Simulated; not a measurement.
**Optical spectrum of CaCu2S2, level by level**

How far do the settings move the optical read-outs of CaCu2S2?

Method: DFT, PBE, plane-wave PAW, default files, scalar-relativistic, independent-particle optical response without local fields.

Report form: the programs' logs are mostly left out.

### Step 1. Set-up

The structure is trigonal, space group P-3m1 (No. 164). Conventional cell: a = 3.940 Å, b = 3.940 Å, c = 6.523 Å, α = 90.00°, β = 90.00°, γ = 120.00°. Nearest to Cu lie 4 S at 2.41 Å. Nearest to Ca lie 6 S at 2.81 Å. Nearest to S lie 4 Cu at 2.41 Å and 3 Ca at 2.81 Å. Farther neighbours and most contacts between anions are not listed.

Structure file:

```cif
data_structure
_symmetry_space_group_name_H-M 'P 1'
_symmetry_Int_Tables_number 1
_cell_length_a 3.9400
_cell_length_b 3.9400
_cell_length_c 6.5230
_cell_angle_alpha 90.000
_cell_angle_beta 90.000
_cell_angle_gamma 120.000
_cell_volume 87.69
loop_
_atom_site_label
_atom_site_type_symbol
_atom_site_fract_x
_atom_site_fract_y
_atom_site_fract_z
_atom_site_occupancy
Cu1 Cu 0.66667 0.33333 0.62351 1
Cu2 Cu 0.33333 0.66667 0.37649 1
Ca3 Ca 0.00000 0.00000 0.00000 1
S4 S 0.66667 0.33333 0.25370 1
S5 S 0.33333 0.66667 0.74630 1
```

### Step 2. Spectrum

With the density converged, the vertical transitions are summed over the zone.

Contents of input.yaml:

```yaml
crystal:
  lattice:
    - [3.9399999606, 0.0, 0.0]
    - [-1.9699999803, 3.4121400568, 0.0]
    - [0.0, 0.0, 6.523]
  atoms:
    - { symbol: Cu, position: [0.6666666667, 0.3333333333, 0.62351] }
    - { symbol: Cu, position: [0.3333333333, 0.6666666667, 0.37649] }
    - { symbol: Ca, position: [0.0, 0.0, 0.0] }
    - { symbol: S, position: [0.6666666667, 0.3333333333, 0.2537] }
    - { symbol: S, position: [0.3333333333, 0.6666666667, 0.7463] }
kpoints:
  mp_grid: { grid: [7, 7, 4] }
scf:
  occupations: { method: fixed }
hamiltonian:
  xc: pbe
  pseudopotentials: { kind: paw }
output:
  optics:
    e_range: [0, 22]
    de: 0.05
    sigma: 0.2
    nscf_kmesh: { grid: [9, 9, 5] }
    bands: { spectra_wanted_up_to: 22 }
```

Run with:

```bash
$ dft run input.yaml --threads 4 --pin off --max-ram 8192MiB --backend cpu --events-out ev --progress --plain --runs-dir out
```

Wall time 74 s (4 threads of Intel Xeon Platinum 8259CL at 2.50GHz (Skylake/Cascade Lake), shared host); peak memory 1.8 GiB; 4.8 min of CPU time.

Numbers from this step:

| Property | Result |
| --- | --- |
| electronic dielectric constant ε∞, mean over x, y and z (by symmetry where fewer were run) | 8.800 |
| absorption onset, first axis (α over 10⁴ cm⁻¹, or the direct gap if that lies higher) | 1.189 eV |
| main peak of Im epsilon, first axis | 3.554 eV |
| centre of weight of the strongest loss peak in the window | 17.48 eV |
| photocurrent from vertical transitions in a film 500 nm thick on a perfect mirror (two passes), AM1.5G, no front reflection, all carriers collected | 39.67 mA/cm² |
| least direct gap on the mesh | 1.077 eV |
| bands summed | 82 |
| spectra valid up to | 30.82 eV |
| program's estimate of the k-sum error in Im epsilon | 0.07 % |
| electrons in the f-sum | 26.29 |

The Im ε has structure finer than the step of the table below, so its rows give means over 0.5 eV, whole bins alone (the curve runs from 0 to 22 eV). Peaks (eV: height): E ∥ x or y 3.55: 9.57, 7.00: 8.77; E ∥ z 3.00: 13.9, 7.00: 9.97.

Im ε against photon energy; means over each step:

```tsv
photon energy (eV)	E ∥ x or y	E ∥ z
0.5	4.1e-4	2.7e-5
1.0	0.219	0.123
1.5	0.939	1.17
2.0	1.61	1.67
2.5	4.75	3.56
3.0	8.09	12.6
3.5	9.06	9.32
4.0	7.93	7.30
4.5	7.58	7.50
5.0	6.18	7.39
5.5	5.16	6.69
6.0	7.69	6.66
6.5	8.45	7.54
7.0	8.47	9.43
7.5	6.79	6.52
8.0	7.11	6.30
8.5	5.96	5.05
9.0	4.73	4.15
9.5	2.91	3.27
10.0	2.16	2.32
10.5	1.97	2.12
11.0	1.87	1.87
11.5	1.84	2.03
12.0	1.71	1.68
12.5	1.52	1.33
13.0	1.20	1.24
13.5	1.10	1.10
14.0	0.982	1.01
14.5	0.823	0.916
15.0	0.692	0.919
15.5	0.740	0.947
16.0	0.758	0.819
16.5	0.637	0.693
17.0	0.580	0.528
17.5	0.545	0.383
18.0	0.530	0.314
18.5	0.423	0.321
19.0	0.351	0.304
19.5	0.304	0.285
20.0	0.281	0.285
20.5	0.272	0.276
21.0	0.240	0.238
21.5	0.223	0.216
```

### Step 3. Sum at the mesh points, 9×9×5

Without k·p interpolation the sum runs over the mesh points alone, as most programs do it; it is cheaper and noisier.

input.yaml, as its differences from that of step 2:

```diff
@@ -24,2 +24,3 @@
     nscf_kmesh: { grid: [9, 9, 5] }
+    kdotp_interpolation: "off"
     bands: { spectra_wanted_up_to: 22 }
```

It took 14 s on 4 threads; peak memory 0.76 GiB.

This step gave:

| Item | Value |
| --- | --- |
| electronic dielectric constant ε∞, mean over x, y and z (by symmetry where fewer were run) | 8.916 |
| centre of weight of the strongest loss peak in the window | 17.55 eV |
| spectra valid up to | 31.07 eV |
| electrons in the f-sum | 26.30 |

The sum runs over mesh points 0.20 Å⁻¹ apart with no interpolation, so peaks are partly noise of the mesh and static values carry its error.

The Im ε, E ∥ x or y has structure finer than the step of the table below, so its rows give means over 0.5 eV, whole bins alone (the curve runs from 0 to 22 eV). Peaks (eV: height): base run 3.55: 9.57, 7.00: 8.77; sum at the mesh points, 9×9×5 3.60: 10.3, 6.55: 8.82, 7.85: 7.60.

The runs together, line E ∥ x or y. The Im ε, E ∥ x or y by photon energy; means over each step:

```tsv
photon energy (eV)	base run	sum at the mesh points, 9×9×5
0.5	4.1e-4	0.00814
1.0	0.219	0.646
1.5	0.939	0.883
2.0	1.61	1.87
2.5	4.75	4.96
3.0	8.09	7.62
3.5	9.06	9.32
4.0	7.93	7.87
4.5	7.58	7.53
5.0	6.18	6.20
5.5	5.16	5.31
6.0	7.69	7.40
6.5	8.45	8.66
7.0	8.47	8.51
7.5	6.79	6.64
8.0	7.11	7.14
8.5	5.96	5.93
9.0	4.73	4.85
9.5	2.91	2.78
10.0	2.16	2.18
10.5	1.97	2.07
11.0	1.87	1.76
11.5	1.84	1.86
12.0	1.71	1.77
12.5	1.52	1.44
13.0	1.20	1.28
13.5	1.10	1.04
14.0	0.982	1.00
14.5	0.823	0.808
15.0	0.692	0.713
15.5	0.740	0.722
16.0	0.758	0.771
16.5	0.637	0.618
17.0	0.580	0.576
17.5	0.545	0.581
18.0	0.530	0.522
18.5	0.423	0.392
19.0	0.351	0.369
19.5	0.304	0.303
20.0	0.281	0.285
20.5	0.272	0.269
21.0	0.240	0.238
21.5	0.223	0.229
```

ε∞ goes from 8.80 to 8.92, the least direct gap stays at 1.08 eV and the centre of weight of the strongest loss peak goes from 17.5 to 17.6 eV, in 18 % of the base run's time.

### Step 4. Norm-conserving files

Against step 2, at the same geometry, the potentials and the cutoff change.

Another family of potentials for the same physics.

This step: DFT, PBE, plane waves, norm-conserving files, scalar-relativistic, independent-particle optical response without local fields.

input.yaml, as its differences from that of step 3:

```diff
@@ -17,3 +17,3 @@
   xc: pbe
-  pseudopotentials: { kind: paw }
+  pseudopotentials: { kind: nc }
 output:
@@ -24,3 +24,2 @@
     nscf_kmesh: { grid: [9, 9, 5] }
-    kdotp_interpolation: "off"
     bands: { spectra_wanted_up_to: 22 }
```

The cutoff isn't typed and follows the default for these files.

It took 2.1 min on 4 threads; peak memory 2.6 GiB; 8 min of CPU time.

This step gave:

```
electronic dielectric constant ε∞, mean over x, y and z (by symmetry where fewer were run)                                                          : 8.790
absorption onset, first axis (α over 10⁴ cm⁻¹, or the direct gap if that lies higher)                                                               : 1.197 eV
main peak of Im epsilon, first axis                                                                                                                 : 3.558 eV
centre of weight of the strongest loss peak in the window                                                                                           : 17.45 eV
photocurrent from vertical transitions in a film 500 nm thick on a perfect mirror (two passes), AM1.5G, no front reflection, all carriers collected : 39.45 mA/cm²
least direct gap on the mesh                                                                                                                        : 1.084 eV
spectra valid up to                                                                                                                                 : 30.84 eV
program's estimate of the k-sum error in Im epsilon                                                                                                 : 0.08 %
electrons in the f-sum                                                                                                                              : 26.36
```

The runs together, line E ∥ x or y. The Im ε, E ∥ x or y by photon energy; read off at these points:

```tsv
photon energy (eV)	base run	norm-conserving files
0.5	0	0
1.0	0.150	0.139
1.5	0.951	0.938
2.0	1.53	1.50
2.5	4.70	4.64
3.0	8.29	8.25
3.5	9.48	9.45
4.0	7.87	7.84
4.5	7.67	7.64
5.0	6.07	6.11
5.5	4.89	4.90
6.0	7.97	7.95
6.5	8.50	8.47
7.0	8.77	8.76
7.5	6.46	6.45
8.0	7.25	7.27
8.5	5.90	5.93
9.0	4.79	4.83
9.5	2.85	2.86
10.0	2.14	2.16
10.5	1.96	1.97
11.0	1.85	1.87
11.5	1.85	1.87
12.0	1.69	1.70
12.5	1.54	1.56
13.0	1.21	1.22
13.5	1.09	1.10
14.0	0.984	0.993
14.5	0.823	0.835
15.0	0.683	0.693
15.5	0.740	0.750
16.0	0.767	0.779
16.5	0.629	0.639
17.0	0.580	0.592
17.5	0.542	0.553
18.0	0.537	0.547
18.5	0.419	0.428
19.0	0.350	0.357
19.5	0.300	0.306
20.0	0.281	0.286
20.5	0.277	0.282
21.0	0.239	0.245
21.5	0.222	0.226
22.0	0.210	0.216
```

ε∞ hardly moves (8.800 to 8.790), the least direct gap stays at 1.08 eV, the onset goes from 1.19 to 1.20 eV and the main peak hardly moves (3.554 to 3.558 eV), at 1.7 times the base run's time.

### Step 5. All-electron LAPW

The same functional with all electrons and no frozen core.

This step: DFT, PBE, all-electron LAPW, scalar-relativistic, independent-particle optical response without local fields.

input.yaml, as its differences from that of step 4:

```diff
@@ -17,3 +17,3 @@
   xc: pbe
-  pseudopotentials: { kind: nc }
+  pseudopotentials: { kind: all_electron, lapw: {} }
 output:
```

Elapsed: 41 s, on 4 threads; peak memory 1.1 GiB; 2.6 min of CPU time.

This step gave:

```
electronic dielectric constant ε∞, mean over x, y and z (by symmetry where fewer were run) : 8.854
centre of weight of the strongest loss peak in the window                                  : 18.01 eV
least direct gap on the mesh                                                               : 1.079 eV
bands summed                                                                               : 105
spectra valid up to                                                                        : 36.37 eV
electrons in the f-sum                                                                     : 30.91
```

The sum runs over mesh points 0.20 Å⁻¹ apart with no interpolation, so peaks are partly noise of the mesh and static values carry its error.

The Im ε, E ∥ x or y has structure finer than the step of the table below, so its rows give means over 0.5 eV, whole bins alone (the curve runs from 0 to 22 eV). Peaks (eV: height): base run 3.55: 9.57, 7.00: 8.77; all-electron LAPW 3.60: 10.3, 6.55: 8.81, 7.85: 7.60.

The runs together, line E ∥ x or y. Table of Im ε, E ∥ x or y by photon energy; means over each step:

```tsv
photon energy (eV)	base run	all-electron LAPW
0.5	4.1e-4	0.00787
1.0	0.219	0.643
1.5	0.939	0.879
2.0	1.61	1.87
2.5	4.75	4.96
3.0	8.09	7.61
3.5	9.06	9.33
4.0	7.93	7.86
4.5	7.58	7.53
5.0	6.18	6.20
5.5	5.16	5.31
6.0	7.69	7.39
6.5	8.45	8.65
7.0	8.47	8.51
7.5	6.79	6.64
8.0	7.11	7.14
8.5	5.96	5.93
9.0	4.73	4.85
9.5	2.91	2.78
10.0	2.16	2.18
10.5	1.97	2.07
11.0	1.87	1.76
11.5	1.84	1.86
12.0	1.71	1.77
12.5	1.52	1.44
13.0	1.20	1.28
13.5	1.10	1.04
14.0	0.982	1.00
14.5	0.823	0.808
15.0	0.692	0.713
15.5	0.740	0.721
16.0	0.758	0.770
16.5	0.637	0.616
17.0	0.580	0.575
17.5	0.545	0.580
18.0	0.530	0.521
18.5	0.423	0.391
19.0	0.351	0.367
19.5	0.304	0.302
20.0	0.281	0.282
20.5	0.272	0.269
21.0	0.240	0.238
21.5	0.223	0.228
```

ε∞ goes from 8.80 to 8.85, the least direct gap stays at 1.08 eV and the centre of weight of the strongest loss peak goes from 17.5 to 18.0 eV, in 56 % of the base run's time. This run lacks the estimate for the higher bands; the summed bands alone gave 8.73 in the other. Part of this change is the error of a sum at mesh points without interpolation, not the method.

### Step 6. The ladder

Times are for 4 threads of Intel Xeon Platinum 8259CL at 2.50GHz (Skylake/Cascade Lake), shared host. The runs compared:

```tsv
no.	run	electronic dielectric constant ε∞, mean over x, y and z (by symmetry where fewer were run)	centre of weight of the strongest loss peak in the window (eV)	least direct gap on the mesh (eV)	time	memory (GiB)
1	spectrum	8.800	17.48	1.077	74 s	1.8
2	sum at the mesh points, 9×9×5 (k not converged)	8.916	17.55	1.077	14 s	0.76
3	norm-conserving files	8.790	17.45	1.084	2.1 min	2.6
4	all-electron LAPW (k not converged)	8.854	18.01	1.079	41 s	1.1
```

### Step 7. Summary of results

```
electronic dielectric constant ε∞, mean over x, y and z (by symmetry where fewer were run) (independent particles)                                  : 8.80
absorption onset, first axis (α over 10⁴ cm⁻¹, or the direct gap if that lies higher)                                                               : 1.19 eV
main peak of Im epsilon, first axis                                                                                                                 : 3.55 eV
centre of weight of the strongest loss peak in the window, first axis                                                                               : 17.5 eV
photocurrent from vertical transitions in a film 500 nm thick on a perfect mirror (two passes), AM1.5G, no front reflection, all carriers collected : 39.7 mA/cm²
```

In words: ε∞ moves most in “all-electron LAPW, against the summed bands alone” (+1 %, partly through the sum over k) and “sum at the mesh points, 9×9×5” (+1 %). It changes by under 1 % in “norm-conserving files”. The absorption coefficient passes 10⁴ cm⁻¹ at 1.19 eV, in the infrared, so it absorbs across the visible. Excitons and phonon-assisted transitions are missing, and so are local fields; PBE gaps are as a rule too small, which pulls the onset down and ε∞ up. In the base run ε includes the program's bounded estimate of what the bands above those summed add.

[Logs are printed without paths, hosts, clocks, repeated set-up lines and the standing remarks that a program may print on its own settings, such as how far it seeks lower states.]

[Hosts, paths, dates, database ids (printed as entryN), source tags and the programs' standing remarks are cut or masked in the printed files.]
